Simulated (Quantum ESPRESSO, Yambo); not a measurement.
# BN (R3m): Bethe-Salpeter spectra with Yambo, part 3 of 5

Aim: follow the lowest exciton of BN (R3m) as the mesh is refined.

Quantum ESPRESSO 7.5 and Yambo 5.3.0; LDA and many-body steps on it, plane waves. Known limits of the many-body steps: not at the basis limit; coarse k mesh; bindings not settled in the k mesh.

So far. Step 8 (Triplet (no exchange term)): The lowest triplet lies at 5.804 eV; without spin-orbit coupling triplets are dark, so no spectrum is read. Step 9 (Empty states on the mesh, 6×6×6 mesh, 12 bands): On this mesh the gap is 4.132 eV.

**11. k mesh (6×6×6)**

This step: Bethe-Salpeter equation on LDA with a scissors shift, plane waves, norm-conserving pseudopotentials.

Input file bse6.in:

```
optics
bss
bse
em1s
dipoles
rim_cut
RandQpts= 1000000
RandGvec= 1 RL
Chimod= "HARTREE"
BSKmod= "SEX"
BSEmod= "resonant"
BSSmod= "d"
BSENGexx= 20 Ry
BSENGBlk= 4 Ry
% BSEQptR
 1 | 1 |
%
% BSEBands
 3 | 5 |
%
% BEnRange
 0 | 9 | eV
%
% BDmRange
 0.1 | 0.1 | eV
%
BEnSteps= 181
% BLongDir
 1 | 0 | 0 |
%
% BndsRnXs
 1 | 12 |
%
NGsBlkXs= 4 Ry
% LongDrXs
 1 | 1 | 1 |
%
% KfnQP_E
 1.872 | 1.0 | 1.0 |
%
WRbsWF
FFTGvecs= 32 Ry
```

Command:

```bash
OMP_NUM_THREADS=1 mpirun -n 8 yambo -F bse6.in -J bse6 -C bse6 > bse6.log
```

What it wrote:

```text
 Yambo, version 5.3.0

 [02] CORE Variables Setup
 =========================

  [... cell, symmetries and grids as in the set-up ...]

  [02.05] Energies & Occupations
  ==============================

  [X] === General ===
  [X] Electronic Temperature                        :  0.000000  0.000000 [eV K]
  [X] Bosonic    Temperature                        :  0.000000  0.000000 [eV K]
  [X] Finite Temperature mode                       : no
  [X] El. density                                   :  0.43741E+24 [cm-3]
  [X] Fermi Level                                   :  4.269251 [eV]

  [X] === Gaps and Widths ===
  [X] Conduction Band Min                           :  4.131838 [eV]
  [X] Valence Band Max                              :  0.000000 [eV]
  [X] Filled Bands                                  :   4
  [X] Empty Bands                                   :   5  12
  [X] Direct Gap                                    :  4.587670 [eV]
  [X] Direct Gap localized at k                     :  12
  [X] Indirect Gap                                  :  4.131838 [eV]
  [X] Indirect Gap between kpts                     :  12  13
  [X] Last valence band width                       :  3.914279 [eV]
  [X] 1st conduction band width                     :  5.676047 [eV]

 [03] Transferred momenta grid and indexing
 ==========================================

 [BZ sampling] Q-grid is User defined and/or read from the database

 IBZ Q-points                                      :   32
 BZ  Q-points                                      :  216

 K/Q-points units:
 rlu = crystal or reduced units; cc = cartesian coordinates; iku = interal k-units

 Q [ 1]         [rlu]:  0.000000  0.000000  0.000000
[...]

 [11] Game Over & Game summary
```

8 MPI ranks of AMD EPYC 7B13 (Zen 3), shared host.

This step gave:

| Item | Value |
| --- | --- |
| transitions in the window | 432 |
| direct gap of the transition levels | 6.460 eV |
| lowest state | 5.333 eV |
| first strong exciton (over a fiftieth of the strongest listed) | 5.333 eV |
| binding of the lowest state below the direct gap | 1.127 eV |
| Coulomb term of one mesh cell | 0.6576 eV |

The binding is 1.7 times the screened Coulomb term of one mesh cell (0.66 eV), so it is not shown settled.

The lowest state lies at 5.333 eV, 1.127 eV under the direct gap.

The ε₂ has structure finer than the step of the table below, so its rows give means over 0.25 eV, whole bins alone (the curve runs from 0 to 9 eV). Peaks (eV: height): BSE 5.350: 32.4, 6.300: 26.5; no electron-hole interaction 6.450: 14.6, 8.050: 13.7, 8.500: 6.70.

Field along x; broadening 0.1 eV; transition window only. Limits: finite bands, cutoff and mesh; exciton not shown settled in the k mesh. The ε₂ by photon energy; means over each step:

```tsv
photon energy (eV)	BSE	no electron-hole interaction
0.25	0.0227	0.0131
0.50	0.0249	0.0140
0.75	0.0274	0.0151
1.00	0.0304	0.0163
1.25	0.0338	0.0176
1.50	0.0380	0.0191
1.75	0.0429	0.0209
2.00	0.0489	0.0228
2.25	0.0562	0.0251
2.50	0.0654	0.0278
2.75	0.0772	0.0309
3.00	0.0925	0.0345
3.25	0.113	0.0390
3.50	0.142	0.0443
3.75	0.184	0.0509
4.00	0.250	0.0593
4.25	0.363	0.0701
4.50	0.583	0.0843
4.75	1.13	0.104
5.00	3.36	0.133
5.25	19.9	0.177
5.50	12.0	0.254
5.75	3.24	0.412
6.00	4.46	0.862
6.25	18.6	3.62
6.50	7.23	10.3
6.75	5.31	2.53
7.00	3.47	2.29
7.25	1.83	5.17
7.50	1.19	8.27
7.75	0.888	11.5
8.00	0.788	12.7
8.25	0.466	6.90
8.50	0.366	5.65
8.75	0.324	5.40
```

**12. Triplet (no exchange term)**

bse7.in, as its differences from bse6.in of step 11:

```diff
@@ -12,3 +12,3 @@
 BSSmod= "d"
-BSENGexx= 20 Ry
+BSENGexx= 1 RL
 BSENGBlk= 4 Ry
```

Command:

```bash
OMP_NUM_THREADS=1 mpirun -n 8 yambo -F bse7.in -J bse7,bse6_W -C bse7 > bse7.log
```

What it wrote:

```text
 Yambo, version 5.3.0

 [02] CORE Variables Setup
 =========================

  [... cell, symmetries and grids as in the set-up ...]

  [02.05] Energies & Occupations
  ==============================

  [X] === General ===
  [X] Electronic Temperature                        :  0.000000  0.000000 [eV K]
  [X] Bosonic    Temperature                        :  0.000000  0.000000 [eV K]
  [X] Finite Temperature mode                       : no
  [X] El. density                                   :  0.43741E+24 [cm-3]
[...]

 [11] Game Over & Game summary
[key lines of the parts left out:]
```

The lowest triplet lies at 5.277 eV; without spin-orbit coupling triplets are dark, so no spectrum is read.

**13. Empty states on the mesh, 8×8×8 mesh, 12 bands**

This step: Quantum ESPRESSO 7.5; DFT, LDA, plane waves, norm-conserving pseudopotentials.

Input file pw.in:

```
&control
  calculation = 'nscf'
  prefix = 'x'
  outdir = 'o'
  pseudo_dir = 'pseudo'
/
&system
  ibrav = 0
  nat = 2
  ntyp = 2
  ecutwfc = 72.0
  nbnd = 12
  force_symmorphic = .true.
/
&electrons
  conv_thr = 1e-9
  electron_maxstep = 80
  diago_full_acc = .true.
  diago_thr_init = 5e-6
/
ATOMIC_SPECIES
  B 10.81 B.upf
  N 14.007 N.upf
CELL_PARAMETERS angstrom
  1.2511217832 0.7223354983 3.3729344033
  -1.2511217832 0.7223354983 3.3729344033
  0.0000000000 -1.4446709967 3.3729344033
ATOMIC_POSITIONS crystal
  B 0.9996712000 0.9996712000 0.9996712000
  N 0.3327618000 0.3327618000 0.3327618000
K_POINTS automatic
  8 8 8 0 0 0
```

Command:

```bash
OMP_NUM_THREADS=1 mpirun -n 8 pw.x -nk 4 -in pw.in > pw.out
```

What it wrote:

```text
[banner, memory and clock lines left out]
Program PWSCF v.7.5 starts

     Atomic positions and unit cell read from directory:
     o/x.save/

     Message from routine setup:
     using ibrav=0 with symmetry is DISCOURAGED, use correct ibrav instead

     bravais-lattice index     =            0
     lattice parameter (alat)  =       6.9340  a.u.
     unit-cell volume          =     123.4225 (a.u.)^3
     number of atoms/cell      =            2
     number of atomic types    =            2
     number of electrons       =         8.00
[...]
-13.2855   0.0669   2.9699   2.9699   9.1529  15.9408  15.9408  17.2190
    19.1073  29.9463  31.7104  33.4097

          k =-0.0000-0.2117 0.0453 (  1283 PWs)   bands (ev):

   -12.9764   0.4001   1.7873   2.4253   9.7527  15.7936  16.2367  17.2254
    19.9851  28.5302  30.7144  30.7267

          k =-0.0000-0.4233 0.0907 (  1278 PWs)   bands (ev):

   -12.0915  -0.7770   1.3505   1.3741  11.1917  13.8701  15.6712  20.3890
    21.5236  25.0074  28.1328  30.6371

          k =-0.0000-0.6350 0.1360 (  1272 PWs)   bands (ev):

     [... further k-points ...]

     highest occupied, lowest unoccupied level (ev):     4.2632    8.4011

     XML data file, pseudopotentials, collected wavefunctions
```

Run time: 2.5 s. Hardware: 8 MPI ranks; peak memory 0.38 GiB; 18 s of CPU time.

Numbers from this step:

```yaml
gap: 4.138 eV
k_of_the_valence_top: 0.125, -0.5, -0.125
k_of_the_conduction_bottom: 0, -0.5, -0.5
least_direct_gap: 4.836 eV
k_points_computed: 65
lowest_point_of_the_top_converged_band_above_the_valence_top: 23.52 eV
```

On this mesh the gap is 4.138 eV.

**14. Conversion and set-up**

This step: Yambo 5.3.0; conversion and set-up on LDA, plane waves, norm-conserving pseudopotentials.

Command:

```bash
(cd o/x.save; p2y > p2y.log; mv SAVE ../..); yambo > setup.log
```

What it wrote:

```text
 Yambo, version 5.3.0

 [02] CORE Variables Setup
 =========================

  [02.01] Unit cells
  ==================

  Cell kind             :  Unknown
  Atoms in the cell     :  B  N
  number of B  atoms    :  1
  number of N  atoms    :  1

  List of atomic masses
  Mass of B     :  10.81000
  Mass of N     :  14.00700

  List of atomic coordinates    : [cc]
  B1       :  0.16754E-15 -0.18891E-09   19.115      order 1
  N1       :  0.64122E-17 -0.62883E-10   6.3630      order 2

  Alat factors          :  6.373922  6.373922  6.373922 [a.u.]
[...]
Q [ 1]         [rlu]:  0.000000  0.000000  0.000000
 Q [ 2]         [rlu]:  0.32028E-17  0.32028E-17  0.12500
 Q [ 3]         [rlu]:  0.64057E-17  0.64057E-17  0.25000
[...]
Q [ 8]         [rlu]:  0.20800E-16  0.12500      0.37500
 Q [ 9]         [rlu]:  0.24852E-17  0.12500      0.50000
 Q [10]         [rlu]:  0.11826E-17  0.12500     -0.37500
     [... 38 further rows ...]
 Q [49]         [rlu]:  0.250000  0.250000  0.500000
 Q [50]         [rlu]:  0.250000  0.250000  0.625000

 Remaining 15 points informations can be written running with -fatlog

  [03.01] X indexes
  =================

   [03.01.01] Sigma indexes
   ========================

 [06] Game Over & Game summary
```

**15. k mesh (8×8×8)**

This step: Bethe-Salpeter equation on LDA with a scissors shift, plane waves, norm-conserving pseudopotentials.

bse9.in, as its differences from bse7.in of step 12:

```diff
@@ -12,3 +12,3 @@
 BSSmod= "d"
-BSENGexx= 1 RL
+BSENGexx= 20 Ry
 BSENGBlk= 4 Ry
```

Command:

```bash
OMP_NUM_THREADS=1 mpirun -n 8 yambo -F bse9.in -J bse9 -C bse9 > bse9.log
```

What it wrote:

```text
 Yambo, version 5.3.0

 [02] CORE Variables Setup
 =========================

  [... cell, symmetries and grids as in the set-up ...]

  [02.05] Energies & Occupations
  ==============================

  [X] === General ===
  [X] Electronic Temperature                        :  0.000000  0.000000 [eV K]
  [X] Bosonic    Temperature                        :  0.000000  0.000000 [eV K]
  [X] Finite Temperature mode                       : no
  [X] El. density                                   :  0.43741E+24 [cm-3]
[...]
==========================================================

   [BSE] Exchange components :  189
   [BSE] Correlation components :   23  263

    [08.01.05.01] Screened interaction header I/O
    =============================================

    [08.01.05.02] Main kernel loop
    ==============================

    [08.01.05.03] Wave-Function Phases
    ==================================

    [BSE] WF phases found       :  71.06838 [o/o]

   [08.01.06] BSE solver(s) @q1
   ============================

   [SLK-Digonalization]  Pools        :  2
   [SLK-Digonalization]  BLACS grid   :  2  2

   [08.01.07] Diago Solver @q1
   ===========================

 [11] Game Over & Game summary
```

This step gave:

| Item | Value |
| --- | --- |
| transitions in the window | 1024 |
| direct gap of the transition levels | 6.708 eV |
| lowest state | 5.544 eV |
| first strong exciton (over a fiftieth of the strongest listed) | 5.544 eV |
| binding of the lowest state below the direct gap | 1.165 eV |
| Coulomb term of one mesh cell | 0.4915 eV |

The lowest state lies at 5.544 eV, 1.165 eV under the direct gap.

**16. Triplet (no exchange term)**

bse10.in, as its differences from bse9.in of step 15:

```diff
@@ -12,3 +12,3 @@
 BSSmod= "d"
-BSENGexx= 20 Ry
+BSENGexx= 1 RL
 BSENGBlk= 4 Ry
```

Command:

```bash
OMP_NUM_THREADS=1 mpirun -n 8 yambo -F bse10.in -J bse10,bse9_W -C bse10 > bse10.log
```

What it wrote:

```text
 Yambo, version 5.3.0

 [02] CORE Variables Setup
 =========================

  [... cell, symmetries and grids as in the set-up ...]

  [02.05] Energies & Occupations
  ==============================

  [X] === General ===
  [X] Electronic Temperature                        :  0.000000  0.000000 [eV K]
  [X] Bosonic    Temperature                        :  0.000000  0.000000 [eV K]
  [X] Finite Temperature mode                       : no
  [X] El. density                                   :  0.43741E+24 [cm-3]
[...]
=========================================

  [WARNING] [r,Vnl^pseudo] included in position and velocity dipoles.

  [WARNING] In case H contains other non local terms, these are neglected

 [07] Static Dielectric Matrix
 =============================

    [08.01.05.02] Main kernel loop
    ==============================

    [08.01.05.03] Wave-Function Phases
    ==================================

    [BSE] WF phases found       :  71.06838 [o/o]

   [08.01.06] BSE solver(s) @q1
   ============================

   [SLK-Digonalization]  Pools        :  2
   [SLK-Digonalization]  BLACS grid   :  2  2

   [08.01.07] Diago Solver @q1
   ===========================

 [11] Game Over & Game summary
```

The lowest triplet lies at 5.465 eV; without spin-orbit coupling triplets are dark, so no spectrum is read.

**17. Empty states on the mesh, 10×10×10 mesh, 12 bands**

This step: Quantum ESPRESSO 7.5; DFT, LDA, plane waves, norm-conserving pseudopotentials.

pw.in, as its differences from that of step 13:

```diff
@@ -31,2 +31,2 @@
 K_POINTS automatic
-  8 8 8 0 0 0
+  10 10 10 0 0 0
```

Command:

```bash
OMP_NUM_THREADS=1 mpirun -n 8 pw.x -nk 4 -in pw.in > pw.out
```

What it wrote:

```text
[banner, memory and clock lines left out]
Program PWSCF v.7.5 starts

     Atomic positions and unit cell read from directory:
     o/x.save/

     Message from routine setup:
     using ibrav=0 with symmetry is DISCOURAGED, use correct ibrav instead

     bravais-lattice index     =            0
     lattice parameter (alat)  =       6.9340  a.u.
     unit-cell volume          =     123.4225 (a.u.)^3
     number of atoms/cell      =            2
     number of atomic types    =            2
     number of electrons       =         8.00
[...]
2        N      tau(   2) = (   0.0000000  -0.0000000   0.9176550  )

     number of k points=   116

     Number of k-points >= 100: set verbosity='high' to print them.

     Dense  grid:    10205 G-vectors     FFT dimensions: (  40,  40,  40)

     The potential is recalculated from file :
     o/x.save/charge-density

     Starting wfcs are    8 randomized atomic wfcs +    4 random wfcs

     Band Structure Calculation

     End of band structure calculation

     Number of k-points >= 100: set verbosity='high' to print the bands.

     highest occupied, lowest unoccupied level (ev):     4.3076    8.4011

     XML data file, pseudopotentials, collected wavefunctions
```

The job ended after 3.2 s (8 MPI ranks; peak memory 0.38 GiB).

Numbers from this step:

```yaml
gap: 4.094 eV
k_of_the_valence_top: 0, 0.3, -0.3
k_of_the_conduction_bottom: 0, -0.5, -0.5
least_direct_gap: 4.781 eV
k_points_computed: 116
lowest_point_of_the_top_converged_band_above_the_valence_top: 23.49 eV
```

On this mesh the gap is 4.094 eV.

**18. Conversion and set-up**

This step: Yambo 5.3.0; conversion and set-up on LDA, plane waves, norm-conserving pseudopotentials.

Command:

```bash
(cd o/x.save; p2y > p2y.log; mv SAVE ../..); yambo > setup.log
```

What it wrote:

```text
 Yambo, version 5.3.0

 [02] CORE Variables Setup
 =========================

  [02.01] Unit cells
  ==================

  Cell kind             :  Unknown
  Atoms in the cell     :  B  N
  number of B  atoms    :  1
  number of N  atoms    :  1

  List of atomic masses
  Mass of B     :  10.81000
  Mass of N     :  14.00700

  List of atomic coordinates    : [cc]
  B1       :  0.16754E-15 -0.18891E-09   19.115      order 1
  N1       :  0.64122E-17 -0.62883E-10   6.3630      order 2

  Alat factors          :  6.373922  6.373922  6.373922 [a.u.]
[...]
BZ  Q-points                                      :  1000

 K/Q-points units:
 rlu = crystal or reduced units; cc = cartesian coordinates; iku = interal k-units

 Q [  1]        [rlu]:  0.000000  0.000000  0.000000
 Q [  2]        [rlu]:  0.97016E-17  0.97016E-17  0.10000
 Q [  3]        [rlu]:  0.19203E-16  0.19203E-16  0.20000
[...]
[... 38 further rows ...]
 Q [ 49]        [rlu]:  0.100000  0.300000  0.300000
 Q [ 50]        [rlu]:  0.100000  0.300000  0.400000

 Remaining 66 points informations can be written running with -fatlog

  [03.01] X indexes
  =================

   [03.01.01] Sigma indexes
   ========================

 [06] Game Over & Game summary
```

**19. k mesh (10×10×10)**

This step: Bethe-Salpeter equation on LDA with a scissors shift, plane waves, norm-conserving pseudopotentials.

bse12.in, as its differences from bse10.in of step 16:

```diff
@@ -12,3 +12,3 @@
 BSSmod= "d"
-BSENGexx= 1 RL
+BSENGexx= 20 Ry
 BSENGBlk= 4 Ry
```

Command:

```bash
OMP_NUM_THREADS=1 mpirun -n 8 yambo -F bse12.in -J bse12 -C bse12 > bse12.log
```

What it wrote:

```text
 Yambo, version 5.3.0

 [02] CORE Variables Setup
 =========================

  [... cell, symmetries and grids as in the set-up ...]

  [02.05] Energies & Occupations
  ==============================

  [X] === General ===
  [X] Electronic Temperature                        :  0.000000  0.000000 [eV K]
  [X] Bosonic    Temperature                        :  0.000000  0.000000 [eV K]
  [X] Finite Temperature mode                       : no
  [X] El. density                                   :  0.43741E+24 [cm-3]
[...]
==========================================================

   [BSE] Exchange components :  189
   [BSE] Correlation components :   23  263

    [08.01.05.01] Screened interaction header I/O
    =============================================

    [08.01.05.02] Main kernel loop
    ==============================

    [08.01.05.03] Wave-Function Phases
    ==================================

    [BSE] WF phases found       :  75.74234 [o/o]

   [08.01.06] BSE solver(s) @q1
   ============================

   [SLK-Digonalization]  Pools        :  2
   [SLK-Digonalization]  BLACS grid   :  2  2

   [08.01.07] Diago Solver @q1
   ===========================

 [11] Game Over & Game summary
```

Hardware: 8 MPI ranks.

Numbers from this step:

```yaml
transitions_in_the_window: 2000
direct_gap_of_the_transition_levels: 6.653 eV
lowest_state: 5.590 eV
first_strong_exciton_over_a_fiftieth_of_the_strongest_listed: 5.590 eV
binding_of_the_lowest_state_below_the_direct_gap: 1.063 eV
coulomb_term_of_one_mesh_cell: 0.3941 eV
```

The lowest state lies at 5.590 eV, 1.063 eV under the direct gap.

[end of part 3 of 5]

[Paths, hosts, dates, memory and timing lines, banners, echoed tables and standing remarks are left out of the program output.]

[Logs are printed without paths, hosts, clocks, repeated set-up lines and the standing remarks that a program may print on its own settings, such as how far it seeks lower states.]

[Runs of the session that timed out or met a known fault of the program may be left out.]

[Hosts, paths, dates, database ids (printed as entryN), source tags and the programs' standing remarks are cut or masked in the printed files.]
